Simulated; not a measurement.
**Glassy 91GeO2-6Al2O3-3Sc2O3 (mol %) (102 atoms) in motion**

Wanted: a short trajectory of glassy 91GeO2-6Al2O3-3Sc2O3 (mol %) (102 atoms) with its pair distributions.

Main program and level: unnamed code; Kohn-Sham DFT, PBE, PAW (set soft_2), plane waves.

## Step 1: The structure

The cell holds 102 atoms: 29 Ge, 4 Al, 2 Sc and 67 O. Cell: a = 11.376 Å, b = 11.376 Å, c = 11.376 Å, α = 90.0°, β = 90.0°, γ = 90.0°. 102 atoms (29 Ge, 4 Al, 2 Sc, 67 O) placed at random at 3.62 g/cm³, melted at 4000 K for 10 ps at fixed volume with the Morse and Coulomb pair potential with partial charges (Pedone, Malavasi, Menziani, Cormack and Segre, J. Phys. Chem. B 110, 11780 (2006)). Quenched from 2500 K to 300 K at 50 K/ps and fixed volume, held 10 ps at zero pressure.

Before any run, some limits are plain. The quench rate of 50 K/ps is many orders above laboratory rates, so the cell is likely richer in defects and strain than a real sample. The starting topology of bonds comes from the classical model, and needn't be the one that DFT or experiment would give. Only the Γ point is sampled, in a cell whose shortest periodic width is 11 Å.

## Step 2: Single point at the start

The forces at the start show how far the geometry lies from a minimum of this functional.

Contents of input.yaml:

```yaml
crystal:
  lattice:
    - [11.37571, 0.0, 0.0]
    - [0.0, 11.37571, 0.0]
    - [0.0, 0.0, 11.37571]
  atoms:
    - { symbol: Ge, position: [0.34093, 0.95624, 0.92174] }
    - { symbol: Ge, position: [0.15472, 0.83314, 0.08995] }
    - { symbol: Ge, position: [0.16482, 0.7227, 0.60578] }
    - { symbol: Ge, position: [0.78186, 0.56571, 0.02488] }
    - { symbol: Ge, position: [0.03242, 0.80285, 0.35819] }
    - { symbol: Ge, position: [0.93625, 0.45152, 0.22212] }
    - { symbol: Ge, position: [0.46653, 0.4931, 0.62384] }
    - { symbol: Ge, position: [0.97239, 0.1999, 0.87194] }
    - { symbol: Ge, position: [0.73685, 0.05266, 0.59455] }
    - { symbol: Ge, position: [0.19689, 0.3808, 0.92164] }
    - { symbol: Ge, position: [0.87385, 0.70814, 0.77896] }
    - { symbol: Ge, position: [0.54474, 0.69441, 0.05286] }
    - { symbol: Ge, position: [0.66104, 0.41669, 0.34616] }
    - { symbol: Ge, position: [0.0554, 0.48621, 0.68001] }
    - { symbol: Ge, position: [0.78541, 0.37415, 0.61298] }
    - { symbol: Ge, position: [0.28045, 0.57175, 0.12526] }
    - { symbol: Ge, position: [0.27924, 0.02847, 0.6446] }
    - { symbol: Ge, position: [0.90066, 0.07275, 0.38416] }
    - { symbol: Ge, position: [0.42493, 0.70425, 0.79273] }
    - { symbol: Ge, position: [0.92865, 0.94518, 0.9406] }
    - { symbol: Ge, position: [0.38112, 0.88622, 0.40334] }
    - { symbol: Ge, position: [0.53758, 0.19109, 0.19915] }
    - { symbol: Ge, position: [0.50709, 0.20778, 0.68952] }
    - { symbol: Ge, position: [0.70043, 0.32178, 0.87296] }
    - { symbol: Ge, position: [0.64391, 0.73142, 0.59674] }
    - { symbol: Ge, position: [0.41599, 0.58218, 0.36937] }
    - { symbol: Ge, position: [0.68722, 0.94269, 0.11759] }
    - { symbol: Ge, position: [0.99853, 0.16602, 0.14529] }
    - { symbol: Ge, position: [0.0672, 0.21817, 0.58196] }
    - { symbol: Al, position: [0.26858, 0.05073, 0.1878] }
    - { symbol: Al, position: [0.66026, 0.91226, 0.40425] }
    - { symbol: Al, position: [0.98184, 0.94492, 0.70084] }
    - { symbol: Al, position: [0.4524, 0.22478, 0.95156] }
    - { symbol: Sc, position: [0.75087, 0.68676, 0.28975] }
    - { symbol: Sc, position: [0.18015, 0.47283, 0.4344] }
    - { symbol: O, position: [0.90538, 0.10319, 0.24094] }
    - { symbol: O, position: [0.0535, 0.47683, 0.31306] }
    - { symbol: O, position: [0.1398, 0.12068, 0.18491] }
    - { symbol: O, position: [0.14287, 0.44618, 0.79965] }
    - { symbol: O, position: [0.92267, 0.43286, 0.63038] }
    - { symbol: O, position: [0.29289, 0.92949, 0.28588] }
    - { symbol: O, position: [0.96201, 0.31572, 0.16787] }
    - { symbol: O, position: [0.37545, 0.51082, 0.50203] }
    - { symbol: O, position: [0.78257, 0.2161, 0.60488] }
    - { symbol: O, position: [0.66731, 0.74512, 0.43067] }
    - { symbol: O, position: [0.81738, 0.65304, 0.90608] }
    - { symbol: O, position: [0.42688, 0.08075, 0.94098] }
    - { symbol: O, position: [0.32846, 0.30089, 0.90666] }
    - { symbol: O, position: [0.63522, 0.0732, 0.16372] }
    - { symbol: O, position: [0.39452, 0.14883, 0.20795] }
    - { symbol: O, position: [0.98442, 0.1762, 0.45763] }
    - { symbol: O, position: [0.49917, 0.34516, 0.63153] }
    - { symbol: O, position: [0.40419, 0.73524, 0.39494] }
    - { symbol: O, position: [0.72066, 0.40591, 0.48271] }
    - { symbol: O, position: [0.30162, 0.5452, 0.27628] }
    - { symbol: O, position: [0.41684, 0.55593, 0.74584] }
    - { symbol: O, position: [0.78746, 0.46215, 0.27825] }
    - { symbol: O, position: [0.51422, 0.94674, 0.38344] }
    - { symbol: O, position: [0.37794, 0.15188, 0.66171] }
    - { symbol: O, position: [0.01041, 0.24064, 0.73009] }
    - { symbol: O, position: [0.6795, 0.89858, 0.56763] }
    - { symbol: O, position: [0.32302, 0.93984, 0.53272] }
    - { symbol: O, position: [0.04891, 0.87141, 0.99229] }
    - { symbol: O, position: [0.75917, 0.04863, 0.4308] }
    - { symbol: O, position: [0.90771, 0.54788, 0.10968] }
    - { symbol: O, position: [0.52936, 0.77209, 0.69932] }
    - { symbol: O, position: [0.91818, 0.71349, 0.34672] }
    - { symbol: O, position: [0.13233, 0.34825, 0.55815] }
    - { symbol: O, position: [0.57412, 0.84503, 0.07349] }
    - { symbol: O, position: [0.55048, 0.52263, 0.33101] }
    - { symbol: O, position: [0.77689, 0.69804, 0.66664] }
    - { symbol: O, position: [0.5934, 0.29069, 0.30101] }
    - { symbol: O, position: [0.60911, 0.10222, 0.65499] }
    - { symbol: O, position: [0.5693, 0.23852, 0.83539] }
    - { symbol: O, position: [0.89564, 0.85256, 0.81896] }
    - { symbol: O, position: [0.72543, 0.43357, 0.97123] }
    - { symbol: O, position: [0.21194, 0.69514, 0.07783] }
    - { symbol: O, position: [0.80037, 0.92696, 0.02308] }
    [... 18 atom lines left out ...]
    - { symbol: O, position: [0.22916, 0.46659, 0.03839] }
    - { symbol: O, position: [0.96195, 0.1023, 0.01655] }
    - { symbol: O, position: [0.87381, 0.0012, 0.62938] }
    - { symbol: O, position: [0.72856, 0.8736, 0.25502] }
    - { symbol: O, position: [0.14931, 0.09813, 0.61284] }
    - { symbol: O, position: [0.82693, 0.24245, 0.87625] }
kpoints:
  mp_grid: { grid: [1, 1, 1] }
hamiltonian:
  xc: pbe
scf:
  occupations: { method: gaussian, width: 0.025 }
output:
  forces: true
```

Run with:

```sh
$ dft run input.yaml --threads 4 --pin off --max-ram 8192MiB --backend cpu --events-out ev --progress --plain --runs-dir out
```

Numbers of over 12 decimals in the logs are rounded to 6 here.

Log:

```text
Engine: dft, x86_64-unknown-linux-gnu
Pseudopotentials: kind: paw
Pseudopotential: Ge, paw, valence charge 14, recommended cutoff 420 eV (normal), Ge.paw
Pseudopotential: Al, paw, valence charge 3, recommended cutoff 420 eV (normal), Al.paw
Pseudopotential: Sc, paw, valence charge 11, recommended cutoff 420 eV (normal), Sc.paw
Pseudopotential: O, paw, valence charge 6, recommended cutoff 420 eV (normal), O.paw
[... 5 lines on functional and potentials left out ...]
Crystal: 102 atoms, lattice volume = 1472.094 Å³
Basis set: ecut = 420 eV, 28671 PW (Γ), exchange–correlation on 160×160×160 points (8 copies of the dense FFT grid, shifted against one another)
Bands: 523, of which v1, the nominal top of the filled ones, is band 421 counted from 1 (420 counted from 0)
Symmetry: 1 space group operations
Space group: P1 (ITA 1), of the structure as read, at distance tolerance 1.1e-4 Å
k-points: 1
[... 9 lines on functional and potentials left out ...]
Initial density: superposition of atomic densities (neutral atoms: chi_scale 0, normalization atom), corrected by the library's trained network
Initial wavefunctions: pseudopotential atomic-orbital guess
Functional: x = pbe(κ = 0.804, μ = 0.219515), c = pbe(β = 0.066725)
SCF iter   1: F=—  HF=-168989.128332 eV  |F-HF|=—  |Δ(HF+E_count)|=         —  Δρ=3.23e-3  dr2=1.84e-1  ethr=1.77e-3  ⟨swp⟩=6.0  Hψ=2055  notcnv=0  defer=66
preconditioner: auto → Resta (q_TF=auto, 2.486 Å⁻¹)  ε∞=2.9  [insulator: Δε(μ)=1.268 eV  Ē_g=20.349 eV  σ=0.025 eV  W_gap=1.00  n_scr=388 (ndim 8)  ℏωp=28.0 eV  f_vac=0.227  D(μ)=0.00/eV (n_scr^D=0)  ε∞_Penn≈2.9]
SCF iter   2: F=—  HF=-168989.108176 eV  |F-HF|=—  |Δ(HF+E_count)|=   2.02e-2  Δρ=1.76e-3  dr2=3.45e-2  ethr=2.19e-5  ⟨swp⟩=2.0  Hψ=809  notcnv=0  defer=97
SCF iter   3: F=—  HF=-168989.108919 eV  |F-HF|=—  |Δ(HF+E_count)|=   7.43e-4  Δρ=7.34e-4  dr2=9.84e-3  ethr=4.09e-6  ⟨swp⟩=2.0  Hψ=671  notcnv=0  defer=62
automatic band count: iteration 3 solves 488 bands in place of 523: the levels show a gap, and the empty bands left out lie too high to hold charge; the band table lists the bands solved (type scf.n_extra_bands for more)
SCF iter   4: F=—  HF=-168989.109107 eV  |F-HF|=—  |Δ(HF+E_count)|=   1.88e-4  Δρ=2.67e-4  dr2=1.02e-3  ethr=1.17e-6  ⟨swp⟩=2.0  Hψ=669  notcnv=0  defer=62
SCF iter   5: F=—  HF=-168989.109162 eV  |F-HF|=—  |Δ(HF+E_count)|=   5.54e-5  Δρ=1.37e-4  dr2=2.67e-4  ethr=1.22e-7  ⟨swp⟩=3.0  Hψ=812  notcnv=0  defer=62
SCF iter   6: F=—  HF=-168989.109206 eV  |F-HF|=—  |Δ(HF+E_count)|=   4.41e-5  Δρ=4.18e-5  dr2=2.62e-5  ethr=3.17e-8  ⟨swp⟩=2.0  Hψ=847  notcnv=0  defer=62
SCF iter   7: F=—  HF=-168989.109253 eV  |F-HF|=—  |Δ(HF+E_count)|=   4.71e-5  Δρ=1.97e-5  dr2=5.34e-6  ethr=3.11e-9  ⟨swp⟩=2.0  Hψ=909  notcnv=0  defer=62
SCF iter   8: F=—  HF=-168989.109257 eV  |F-HF|=—  |Δ(HF+E_count)|=   3.25e-6  Δρ=7.62e-6  dr2=8.56e-7  ethr=6.34e-10  ⟨swp⟩=2.0  Hψ=666  notcnv=0  defer=62
SCF iter   9: F=—  HF=-168989.109257 eV  |F-HF|=—  |Δ(HF+E_count)|=   4.22e-7  Δρ=2.82e-6  dr2=1.16e-7  ethr=1.02e-10  ⟨swp⟩=2.0  Hψ=828  notcnv=0  defer=62
SCF iter  10: F=-168989.109257 eV  HF=-168989.109257 eV  |F-HF|=1.14e-8  |Δ(HF+E_count)|=   8.36e-8  Δρ=1.17e-6  dr2=2.02e-8  ethr=1.19e-11  ⟨swp⟩=4.0  Hψ=1534  notcnv=0
SCF 1 converged in 10 iterations: F = -168989.109257 eV  dr2 = 2.02e-8
  greatest PAW one-centre occupation: 0.999 electrons in one spin orbital (limit 2), on the Ge atom at site 8 (counted from 0), in its partial waves of l = 2
SCF converged after 10 iterations
Free energy (F): -168989.109257 eV
Harris-Foulkes:  -168989.109257 eV  (|F-HF|=1.14e-8)
Internal energy: -168989.109257 eV  (E = F + TS)
E sigma→0 (E₀):  -168989.109257 eV
Fermi energy:    5.546726 eV
--- Per-component energies (eV) ---
  E_band       = -7844.113575
  E_kinetic    = 15679.084229
  E_local      = -124480.360168  (includes V_loc(G=0)·N_el)
  E_nonlocal   = 15807.887922
  E_hartree    = 52872.215959
  E_xc         = -7456.836972
  E_vxc        = -8505.348699  (∫ρ·V_xc dr)
  E_paw        = -73192.703738  (= ΣΔE_a)
  E_vpaw       = -12089.985083  (= ΣTr[D̂ρ^β])
  E_aug_tail   = 0.178479  (compensation charges beyond the density's cutoff)
  E_ewald      = -48218.574968
  E_smearing   = -0.000000  (= −TS)
  E_closure    = 0.000000  (closes the sum)
  Σ components = -168989.109257   (vs F -168989.109257, Δ=0.00e0)
--- Forces (eV/Å), atoms counted from 1 ---
  atom   1  Ge     1.78388961     0.57127653    -2.92689570
  atom   2  Ge    -0.80615324    -0.65460853     1.16137010
  atom   3  Ge     0.42301837     1.93083361    -0.27856105
  atom   4  Ge     0.08876441    -0.34085378    -2.23639553
  atom   5  Ge    -0.14970984     2.28402108     1.65549020
  atom   6  Ge    -0.28428047    -0.72014630     1.09286669
  atom   7  Ge     2.31656195     0.36833502     0.56031943
  atom   8  Ge     1.29812177    -1.08011701    -0.12845010
  atom   9  Ge     1.03671657     1.07419351    -0.23813262
  atom  10  Ge     0.90399858    -3.69768251    -1.46895178
  atom  11  Ge    -0.46341369    -1.75816116    -0.41717068
  atom  12  Ge     0.06115766     1.68280938    -0.59259990
  atom  13  Ge    -0.52525342    -1.11299349     1.05842185
  atom  14  Ge    -1.81235790    -0.21234929     2.44866929
[...]
atom 101  O      0.11734150    -2.03437696    -0.15154352
  atom 102  O     -0.19243322    -1.20104731     0.83582090
  max |Σ_I F_I| component: 6.91e-5 eV/Å
```

The job ended after 22 s (4 threads of Intel Xeon Platinum 8175M at 2.50GHz (Skylake/Cascade Lake), shared host; peak memory 2.3 GiB).

Read from the output:

- free energy: -168989.1093 eV
- free energy per atom: -1656.7560 eV/atom
- SCF cycles: 10
- r.m.s. force component: 1.305 eV/Å
- longest force: 4.686 eV/Å
- Fermi energy: 5.547 eV

The r.m.s. force component of 1.3 eV/Å sets the starting point.

Neighbours are counted within 2.17 Å (O-Ge), 2.38 Å (O-Al), 2.76 Å (O-Sc).

Length of the force by element and coordination:

```
element  coordination  atoms  mean length of the force (eV/Å)  spread  least  most
     Al           all      4                             2.20   0.679   1.43  3.08
     Al             4      3                             2.46   0.590   1.67  3.08
     Al             5      1                             1.43       0   1.43  1.43
     Ge           all     29                             2.52   0.846   1.34  4.32
     Ge             4     24                             2.66   0.861   1.34  4.32
     Ge             5      5                             1.89   0.331   1.51  2.31
      O           all     67                             1.88   0.842  0.713  4.69
      O             2     53                             1.87   0.797  0.739  4.69
      O             3     14                             1.93   0.991  0.713  3.99
     Sc           all      2                             2.00   0.741   1.26  2.74
```

(Continued in part 2 of 3.)

[Logs are printed without paths, hosts, clocks, repeated set-up lines and the standing remarks that a program may print on its own settings, such as how far it seeks lower states.]

[Hosts, paths, dates, database ids (printed as entryN), source tags and the programs' standing remarks are cut or masked in the printed files.]
